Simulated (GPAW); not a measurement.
**F K-edge XANES of BaF2 (Frankdicksonite, Fm-3m)**

What does one-electron theory with a core hole give for the F K edge of BaF2 (Frankdicksonite, Fm-3m)?

Calculated with GPAW 26.7.0; X-ray absorption from dipole matrix elements to empty bands, plane-wave PAW LDA.

## Step 1: The starting structure

The structure is cubic, space group Fm-3m (No. 225). Conventional cell: a = 6.200 Å, b = 6.200 Å, c = 6.200 Å, α = 90.00°, β = 90.00°, γ = 90.00°. Ba has 8 F at 2.68 Å nearest. Nearest to F lie 4 Ba at 2.68 Å. Farther neighbours and most contacts between anions are not listed.

Structure file:

```
Ba F
1.0
     0.00000    3.10005    3.10005
     3.10005    0.00000    3.10005
     3.10005    3.10005    0.00000
Ba F
1 2
Direct
  0.00000 0.00000 0.00000
  0.75000 0.75000 0.75000
  0.25000 0.25000 0.25000
```

## Step 2: The field without a hole

A plain self-consistent run shows whether there is a gap, which decides the set-up of the core-hole run.

scf.py

```python
import numpy as np
from ase import Atoms
from ase.parallel import parprint, paropen
from gpaw import GPAW, PW, FermiDirac, Mixer, MixerDif, setup_paths
from gpaw.test import gen
setup_paths.insert(0, '.')
gen('F', name='nch1s', xcname='LDA', corehole=(1, 0, 0), write_xml=True)
from gpaw.mpi import world
world.barrier()

atoms = Atoms('BaF2',
    cell=[[0, 3.10005, 3.10005],
     [3.10005, 0, 3.10005],
     [3.10005, 3.10005, 0]],
    scaled_positions=[[0, 0, 0],
     [0.75, 0.75, 0.75],
     [0.25, 0.25, 0.25]],
    pbc=True)
atoms.calc = calc = GPAW(legacy_gpaw=True, mode=PW(500, force_complex_dtype=True), xc='LDA', setups={1: 'nch1s'},
    kpts={'size': (7, 7, 7), 'gamma': True}, occupations=FermiDirac(0.05),
    charge=0, mixer=Mixer(0.1, 5, 50), maxiter=150,
    convergence={'density': 0.0001, 'eigenstates': 1e-6}, txt='scf.txt')
energy = atoms.get_potential_energy() + calc.get_reference_energy()
ef = calc.get_fermi_level()
out = dict(energy=energy, fermi=ef, forces=atoms.get_forces().tolist())
parprint(f'all-electron energy {energy:.4f} eV, Fermi level {ef:.4f} eV')
ev = np.array([[calc.get_eigenvalues(k, s) for k in range(len(calc.get_ibz_k_points()))] for s in range(calc.get_number_of_spins())])
out['homo'], out['lumo'], out['counts'] = ev[ev < ef].max(), ev[ev > ef].min(), sorted(set((ev < ef).sum((0, 2)).tolist()))
out['filled'] = (ev[:, 0] < ef).sum(1).tolist()
import json
with paropen('out.json', 'w') as f:
    json.dump(out, f)
```

On the command line:

```sh
$ OMP_NUM_THREADS=1 mpirun -n 4 gpaw python scf.py
```

Numbers of over 12 decimals in the logs are rounded to 6 here.

Output:

```text
Input parameters:
  convergence: {density: 0.0001,
                eigenstates: 1e-06}
  kpts: {gamma: True,
         size: (7, 7, 7)}
  maxiter: 150
  mixer: {backend: pulay,
          beta: 0.1,
          method: separate,
          nmaxold: 5,
          weight: 50}
  mode: {ecut: 500.0,
         force_complex_dtype: True,
         name: pw}
  occupations: {fixmagmom: False,
                name: fermi-dirac,
                width: 0.05}
  setups: {1: nch1s}

Initialize ...

[... PAW data sets ...]

Reference energy: -226505.691134  # eV

Spin-paired calculation

[... convergence settings ...]
Symmetries present (total): 24
  [... symmetry matrices ...]

343 k-points: 7 x 7 x 7 Monkhorst-Pack grid
20 k-points in the irreducible part of the Brillouin zone
       k-points in crystal coordinates                weights
   0:     0.00000000    0.00000000    0.00000000          1/343
   1:     0.14285714    0.14285714    0.00000000          6/343
   2:     0.14285714    0.14285714    0.14285714          8/343
   3:     0.28571429    0.14285714    0.14285714         12/343
   4:     0.28571429    0.28571429    0.00000000          6/343
   5:     0.28571429    0.28571429    0.14285714         24/343
   6:     0.28571429    0.28571429    0.28571429          8/343
   7:     0.42857143   -0.28571429   -0.28571429         12/343
   8:     0.42857143    0.28571429   -0.42857143         48/343
   9:     0.42857143    0.28571429   -0.28571429         24/343
          ...
  19:     0.42857143    0.42857143    0.42857143          8/343

Wave functions: Plane wave expansion
  Cutoff energy: 500.000 eV
  Number of coefficients (min, max): 1459, 1532
  Pulay-stress correction: 0.000000 eV/Ang^3 (de/decut=0.000000)
  Using FFTW library
  Wavefunction extrapolation:
    Improved wavefunction reuse through dual PAW basis

Occupation numbers: Fermi-Dirac:
  width: 0.0500  # eV

Eigensolver
   Davidson(niter=2)

Densities:
  Coarse grid: 24*24*24 grid
  Fine grid: 48*48*48 grid
  Total Charge: 0.000000

Density mixing:
  Method: separate
  Backend: pulay
  Linear mixing parameter: 0.1
  old densities: 5
  Width of damping distribution: 1.1
  Damping of long wavelength oscillations: 50

[... Hamiltonian set-up ...]
Number of atoms: 3
Number of atomic orbitals: 13
Number of bands in calculation: 13
Number of valence electrons: 24
Bands to converge: occupied

... initialized

Initializing position-dependent things.

Density initialized from atomic densities
Creating initial wave functions:
  13 bands from LCAO basis set

                     F

            F

       Ba

Atomic positions and initial magnetic moments

Positions:
   0 Ba     0.000000    0.000000    0.000000    ( 0.0000,  0.0000,  0.0000)
   1 F      4.650075    4.650075    4.650075    ( 0.0000,  0.0000,  0.0000)
   2 F      1.550025    1.550025    1.550025    ( 0.0000,  0.0000,  0.0000)

Unit cell:
           periodic     x           y           z      points  spacing
  1. axis:    yes    0.000000    3.100050    3.100050    24     0.1492
  2. axis:    yes    3.100050    0.000000    3.100050    24     0.1492
  3. axis:    yes    3.100050    3.100050    0.000000    24     0.1492

  Lengths:   4.384133   4.384133   4.384133
  Angles:   60.000000  60.000000  60.000000

Effective grid spacing dv^(1/3) = 0.1627

iter:   1   -19.186172
iter:   2   -18.749489   -0.84  -1.14
iter:   3   -18.333563   -0.49  -1.24
iter:   4   -18.388800   -0.97  -1.43
iter:   5   -18.311229   -1.24  -1.73
iter:   6   -18.309676   -3.53  -2.49
iter:   7   -18.313988c  -2.46  -2.69
iter:   8   -18.310292c  -2.33  -2.40
iter:   9   -18.310448c  -3.56  -2.75
iter:  10   -18.310335c  -4.81  -2.68
iter:  11   -18.309589c  -4.35  -2.68
iter:  12   -18.309452c  -4.96  -2.82
iter:  13   -18.309209c  -4.61  -2.87
iter:  14   -18.308719c  -3.48  -2.95
iter:  15   -18.308738c  -5.02  -3.93
iter:  16   -18.308737c  -5.30  -3.93
iter:  17   -18.308781c  -4.46  -4.25c
iter:  18   -18.308742c  -4.60  -3.52
iter:  19   -18.308742c  -6.04c -4.08c

Converged after 19 iterations.

Dipole moment: (0.000000, 0.000000, 0.000000) |e|*Ang

Energy contributions relative to reference atoms: (reference = -226505.691134)

Kinetic:        +15.077353
Potential:      -14.904583
External:        +0.000000
XC:             -18.878989
Entropy (-ST):   +0.000000
Local:           +0.397477
SIC:             +0.000000
--------------------------
Free energy:    -18.308742
Extrapolated:   -18.308742

Showing only first 2 kpts
 Kpt  Band  Eigenvalues  Occupancy
  0    10      1.32862    2.00000
  0    11      1.32862    2.00000
  0    12      7.82275    0.00000

  1    10      1.35616    2.00000
  1    11      1.35616    2.00000
  1    12      8.42808    0.00000

Fermi level: 3.48156

Gap: 6.427 eV
Transition (v -> c):
  (s=0, k=11, n=11, [0.43, 0.29, 0.14]) -> (s=0, k=0, n=12, [0.00, 0.00, 0.00])
Direct/indirect transitions are different
Direct gap: 6.494 eV
Transition at: (s=0, k=0, n=11, [0.00, 0.00, 0.00])

Forces in eV/Ang:
  0 Ba   -0.00000   -0.00000   -0.00000
  1 F     0.00000   -0.00000   -0.00000
  2 F     0.00000   -0.00000   -0.00000
Scalar-relativistic atomic LDA calculation for F (Fluorine, Z=9)
Core hole in 1s state (1s occupation: 2.0)
300 radial gridpoints.
|------------------------------------------------|
|------------------------------------------------|
[... the atom generator's iteration count ...]

Energy contributions:
-------------------------
Kinetic:      +98.924702
XC:            -9.628727
Potential:   -188.480882
-------------------------
Total:        -99.184907

state      eigenvalue         ekin         rmax
-----------------------------------------------
1s^2.0 :   -24.213779    36.855229        0.115
2s^2.0 :    -1.089490     4.159703        0.767
2p^5.0 :    -0.415007     3.378968        0.703
-----------------------------------------------
(units: Bohr and Hartree)

Generating PAW setup
Kinetic energy of the core from tauc = 73.784289
Cutoffs:
rc(s)=1.200
rc(p)=1.200
rc(d)=1.200
rc(vbar)=1.080
rc(comp)=1.200
rc(nct)=1.200

Kinetic energy of the core states: 73.710458
Charge: 0.0
Core electrons: 2.0
Valence electrons: 7.0
Pseudo-core charge: 0.000387
Shape function alpha=6.944
Pseudo-electron charge 6.013308
state    eigenvalue         norm
--------------------------------
2s(2) :    -1.089490     1.062936
*s    :    -0.089490
2p(5) :    -0.415007     0.777410
*p    :     0.584993
*d    :     0.000000
--------------------------------

Diagonalizing with gridspacing h=0.050

state   all-electron     PAW
-------------------------------
2s:      -1.089490    -1.091166
2p:      -0.415007    -0.417133
*d:                    0.051257
*f:                    0.077758
-------------------------------
all-electron energy -226523.9999 eV, Fermi level 3.4816 eV
```

It took 6.3 s on 4 MPI ranks of Arm Neoverse V1, shared host; peak memory 0.17 GiB; 25 s of CPU time.

The mesh shows a gap of 6.43 eV, so the hole is first treated in a charged cell, without the excited electron.

## Step 3: Spectrum without a core hole, F atom 2

Without a hole the spectrum is the empty density of states of the right symmetry on the absorber, weighted by matrix elements. It needs only the small cell and serves as the baseline. The data set with a hole of occupation 0 only carries the core orbital.

The absorber has 4 Ba at 2.68 Å (tetrahedral, site symmetry -43m).

xas.py

```python
import numpy as np
from ase import Atoms
from ase.parallel import parprint, paropen
from gpaw import GPAW, PW, FermiDirac, Mixer, MixerDif, setup_paths
from gpaw.test import gen
setup_paths.insert(0, '.')
gen('F', name='nch1s', xcname='LDA', corehole=(1, 0, 0), write_xml=True)
from gpaw.mpi import world
world.barrier()

atoms = Atoms('BaF2',
    cell=[[0, 3.10005, 3.10005],
     [3.10005, 0, 3.10005],
     [3.10005, 3.10005, 0]],
    scaled_positions=[[0, 0, 0],
     [0.75, 0.75, 0.75],
     [0.25, 0.25, 0.25]],
    pbc=True)
atoms.calc = calc = GPAW(legacy_gpaw=True, mode=PW(500, force_complex_dtype=True), xc='LDA', setups={1: 'nch1s'},
    kpts={'size': (7, 7, 7), 'gamma': True}, occupations=FermiDirac(0.02),
    charge=0, mixer=Mixer(0.1, 5, 50), maxiter=150,
    convergence={'density': 0.0001, 'eigenstates': 1e-6}, txt='scf.txt')
energy = atoms.get_potential_energy() + calc.get_reference_energy()
ef = calc.get_fermi_level()
out = dict(energy=energy, fermi=ef, forces=atoms.get_forces().tolist())
parprint(f'all-electron energy {energy:.4f} eV, Fermi level {ef:.4f} eV')
ev = np.array([[calc.get_eigenvalues(k, s) for k in range(len(calc.get_ibz_k_points()))] for s in range(calc.get_number_of_spins())])
out['homo'], out['lumo'], out['counts'] = ev[ev < ef].max(), ev[ev > ef].min(), sorted(set((ev < ef).sum((0, 2)).tolist()))
out['filled'] = (ev[:, 0] < ef).sum(1).tolist()

from ase.units import Ha
from gpaw.xas import dipole_matrix_elements
nb = int(calc.get_number_of_electrons() / 2) + 39
top = nb
nscf = calc.fixed_density(kpts={'size': (6, 6, 6), 'gamma': True},
    convergence={'eigenstates': 1.0}, txt='nscf.txt')
nscf.diagonalize_full_hamiltonian(nbands=nb)
cell = atoms.cell.array
ops = [cell.T @ U.T @ np.linalg.inv(cell.T) for U in nscf.wfs.kd.symmetry.op_scc]
filled = [12]  # bands filled in the ground state, by spin
E = np.arange(-25, 34, 0.1)
fwhm = np.interp(E, [4, 25], [0.9, 3.5])
Y, X, zero, highest = 0, 0, 1e9, 1e9
for spin in range(nscf.get_number_of_spins()):
    wfs = nscf.wfs
    mine = wfs.bd.get_slice()  # this rank's bands
    A = dipole_matrix_elements(wfs.setups[1])
    eps = np.zeros((wfs.kd.nibzkpts, nb))
    d = np.zeros((3, A.shape[1], wfs.kd.nibzkpts, nb), complex)
    for kpt in wfs.kpt_u:
        if kpt.s == spin and 1 in kpt.P_ani:
            eps[kpt.k, mine] = kpt.eps_n * Ha
            d[:, :, kpt.k, mine] = (kpt.weight * wfs.nspins / 2) ** 0.5 * np.inner(A, kpt.P_ani[1])
    world.sum(eps)
    world.sum(d)
    T = np.einsum('amkn,bmkn->abkn', d, d.conj()).real
    T = sum(np.einsum('ai,ijkn,bj->abkn', R, T, R) for R in ops) / len(ops)
    empty = np.ones_like(eps, bool) & (np.arange(nb) >= filled[spin])
    zero, highest = min(zero, eps[empty].min()), min(highest, eps[:, top - 1].min())
    lines = [(eps, T, empty)] if spin == 0 else lines + [(eps, T, empty)]
for eps, T, empty in lines:
    f = np.einsum('aakn->akn', T).reshape(3, -1)
    x = eps.ravel() - zero
    w = np.interp(x, E, fwhm) / 2.35482
    g = np.exp(-0.5 * ((E[:, None] - x) / w) ** 2) / (w * (2 * np.pi) ** 0.5)
    Y = Y + (f * empty.ravel()) @ g.T
    X = X + (f * ~empty.ravel()) @ g.T
out.update(E=E.round(2).tolist(), xas=Y.tolist(), xes=X.tolist(), zero=zero, valid=highest - zero, nk=len(eps), nb=nb)
for i in range(0, len(E), 10):
    parprint(f'{E[i]:7.2f}', *(f'{v:10.3e}' for v in Y[:, i]))
import json
with paropen('out.json', 'w') as f:
    json.dump(out, f)
```

On the command line:

```sh
$ OMP_NUM_THREADS=1 mpirun -n 4 gpaw python xas.py
```

Output:

```text
Input parameters:
  convergence: {density: 0.0001,
                eigenstates: 1e-06}
  kpts: {gamma: True,
         size: (7, 7, 7)}
  maxiter: 150
  mixer: {backend: pulay,
          beta: 0.1,
          method: separate,
          nmaxold: 5,
          weight: 50}
  mode: {ecut: 500.0,
         force_complex_dtype: True,
         name: pw}
  occupations: {fixmagmom: False,
                name: fermi-dirac,
[...]
*p    :     0.584993
*d    :     0.000000
--------------------------------

Diagonalizing with gridspacing h=0.050

state   all-electron     PAW
-------------------------------
2s:      -1.089490    -1.091166
2p:      -0.415007    -0.417133
*d:                    0.051257
*f:                    0.077758
-------------------------------
all-electron energy -226523.9999 eV, Fermi level 3.4816 eV
[...]
32.00  4.988e-05  4.988e-05  4.988e-05
  33.00  3.951e-05  3.951e-05  3.951e-05
[key lines of the parts left out:]
Converged after 19 iterations.
Dipole moment: (0.000000, 0.000000, 0.000000) |e|*Ang
Free energy:    -18.308742
Fermi level: 3.48156
```

It took 42 s on 4 MPI ranks; peak memory 0.4 GiB; 2.8 min of CPU time.

The F K spectrum, F atom 2, no core hole (energy from the lowest empty level; intensity scaled to a mean of 1 over the first 20 eV):

| E (eV) | intensity |
| --- | --- |
| -2.0 | 0.00 |
| -1.5 | 0.00 |
| -1.0 | 0.00 |
| -0.5 | 0.00 |
| 0.0 | 0.06 |
| 0.5 | 0.52 |
| 1.0 | 1.29 |
| 1.5 | 1.12 |
| 2.0 | 0.49 |
| 2.5 | 0.75 |
| 3.0 | 1.25 |
| 3.5 | 1.27 |
| 4.0 | 1.12 |
| 4.5 | 1.38 |
| 5.0 | 2.70 |
| 5.5 | 2.49 |
| 6.0 | 1.11 |
| 6.5 | 0.72 |
| 7.0 | 0.99 |
| 7.5 | 1.20 |
| 8.0 | 1.09 |
| 8.5 | 0.90 |
| 9.0 | 0.81 |
| 9.5 | 0.80 |
| 10.0 | 0.79 |
| 10.5 | 0.77 |
| 11.0 | 0.76 |
| 11.5 | 0.75 |
| 12.0 | 0.71 |
| 12.5 | 0.67 |
| 13.0 | 0.64 |
| 13.5 | 0.68 |
| 14.0 | 0.80 |
| 14.5 | 0.94 |
| 15.0 | 1.01 |
| 15.5 | 0.97 |
| 16.0 | 0.85 |
| 16.5 | 0.76 |
| 17.0 | 0.77 |
| 17.5 | 0.88 |
| 18.0 | 1.04 |
| 18.5 | 1.17 |
| 19.0 | 1.21 |
| 19.5 | 1.14 |
| 20.0 | 0.97 |
| 20.5 | 0.77 |
| 21.0 | 0.60 |
| 21.5 | 0.49 |
| 22.0 | 0.46 |
| 22.5 | 0.50 |
| 23.0 | 0.59 |
| 23.5 | 0.69 |
| 24.0 | 0.80 |
| 24.5 | 0.90 |
| 25.0 | 0.95 |
| 25.5 | 0.97 |
| 26.0 | 0.95 |
| 26.5 | 0.90 |
| 27.0 | 0.86 |
| 27.5 | 0.83 |
| 28.0 | 0.83 |
| 28.5 | 0.87 |
| 29.0 | 0.94 |
| 29.5 | 1.03 |
| 30.0 | 1.12 |
| 30.5 | 1.17 |
| 31.0 | 1.18 |

Main maxima below 24 eV (height): 1.2 eV (1.37), 3.2 eV (1.29), 5.2 eV (2.92), 7.6 eV (1.21), 15.0 eV (1.01) and 18.9 eV (1.21). A K edge sees empty p states on the absorber.

The same matrix elements for filled bands give the F K emission of F atom 2 (ground-state approximation; energy from the lowest empty level, largest value 1):

| E (eV) | emission |
| --- | --- |
| -24.00 | 0.00 |
| -23.25 | 0.00 |
| -22.50 | 0.00 |
| -21.75 | 0.00 |
| -21.00 | 0.00 |
| -20.25 | 0.00 |
| -19.50 | 0.00 |
| -18.75 | 0.00 |
| -18.00 | 0.00 |
| -17.25 | 0.00 |
| -16.50 | 0.00 |
| -15.75 | 0.00 |
| -15.00 | 0.01 |
| -14.25 | 0.02 |
| -13.50 | 0.00 |
| -12.75 | 0.00 |
| -12.00 | 0.00 |
| -11.25 | 0.00 |
| -10.50 | 0.00 |
| -9.75 | 0.00 |
| -9.00 | 0.00 |
| -8.25 | 0.10 |
| -7.50 | 0.68 |
| -6.75 | 0.98 |
| -6.00 | 0.23 |
| -5.25 | 0.00 |
| -4.50 | 0.00 |
| -3.75 | 0.00 |
| -3.00 | 0.00 |
| -2.25 | 0.00 |
| -1.50 | 0.00 |
| -0.75 | 0.00 |
| 0.00 | 0.00 |
| 0.75 | 0.00 |
| 1.50 | 0.00 |
| 2.25 | 0.00 |
| 3.00 | 0.00 |

Emission maxima: -6.8 eV (1.00).

## Step 4: Supercell without a hole, the energy reference

The photon energy needs a difference of total energies, so the cell and mesh of the coming hole run are first run without a hole.

Edit scf.py of step 2 so:

```diff
@@ -10,12 +10,21 @@
 
-atoms = Atoms('BaF2',
-    cell=[[0, 3.10005, 3.10005],
-     [3.10005, 0, 3.10005],
-     [3.10005, 3.10005, 0]],
+atoms = Atoms('Ba4F8',
+    cell=[[0, -6.2001, 0],
+     [-6.2001, 0, 0],
+     [0, 0, -6.2001]],
     scaled_positions=[[0, 0, 0],
+     [0.5, 0, 0.5],
+     [0, 0.5, 0.5],
+     [0.5, 0.5, 0],
+     [0.25, 0.25, 0.25],
+     [0.75, 0.25, 0.75],
+     [0.25, 0.75, 0.75],
+     [0.75, 0.75, 0.25],
      [0.75, 0.75, 0.75],
-     [0.25, 0.25, 0.25]],
+     [0.25, 0.75, 0.25],
+     [0.75, 0.25, 0.25],
+     [0.25, 0.25, 0.75]],
     pbc=True)
-atoms.calc = calc = GPAW(legacy_gpaw=True, mode=PW(500, force_complex_dtype=True), xc='LDA', setups={1: 'nch1s'},
-    kpts={'size': (7, 7, 7), 'gamma': True}, occupations=FermiDirac(0.05),
+atoms.calc = calc = GPAW(legacy_gpaw=True, mode=PW(500, force_complex_dtype=True), xc='LDA', setups={4: 'nch1s'},
+    kpts={'size': (3, 3, 3), 'gamma': True}, occupations=FermiDirac(0.02),
     charge=0, mixer=Mixer(0.1, 5, 50), maxiter=150,
```

On the command line:

```sh
$ OMP_NUM_THREADS=1 mpirun -n 4 gpaw python scf.py
```

Output:

```text
Input parameters:
  convergence: {density: 0.0001,
                eigenstates: 1e-06}
  kpts: {gamma: True,
         size: (3, 3, 3)}
  maxiter: 150
  mixer: {backend: pulay,
          beta: 0.1,
          method: separate,
          nmaxold: 5,
          weight: 50}
  mode: {ecut: 500.0,
         force_complex_dtype: True,
         name: pw}
  occupations: {fixmagmom: False,
                name: fermi-dirac,
[...]
2s(2) :    -1.089490     1.062936
*s    :    -0.089490
2p(5) :    -0.415007     0.777410
*p    :     0.584993
*d    :     0.000000
--------------------------------

Diagonalizing with gridspacing h=0.050

state   all-electron     PAW
-------------------------------
2s:      -1.089490    -1.091166
2p:      -0.415007    -0.417133
*d:                    0.051257
*f:                    0.077758
-------------------------------
all-electron energy -906096.0030 eV, Fermi level 3.4770 eV
[key lines of the parts left out:]
Converged after 21 iterations.
Dipole moment: (0.000000, 0.000000, 0.000000) |e|*Ang
Free energy:    -73.238435
Fermi level: 3.47704
```

Elapsed: 17 s, on 4 MPI ranks; peak memory 0.22 GiB.

Reference energy: -906096.003 eV with the cores included.

[end of part 1 of 2]

[Banner, clock and machine lines of the logs are left out without a mark of their own.]

[Logs are printed without paths, hosts, clocks, repeated set-up lines and the standing remarks that a program may print on its own settings, such as how far it seeks lower states.]

[Hosts, paths, dates, database ids (printed as entryN), source tags and the programs' standing remarks are cut or masked in the printed files.]

[Lists of maxima count a maximum above −3 eV only where it reaches 4 % of the highest in the window and stands out from its surroundings by 2 % of it (1.5 % where it reaches 55 %); shoulders and weaker maxima are passed over, and of the rest the first, up to two pre-edge ones and the few strongest are named.]

[This study's Quantum ESPRESSO runs used version 7.5.]
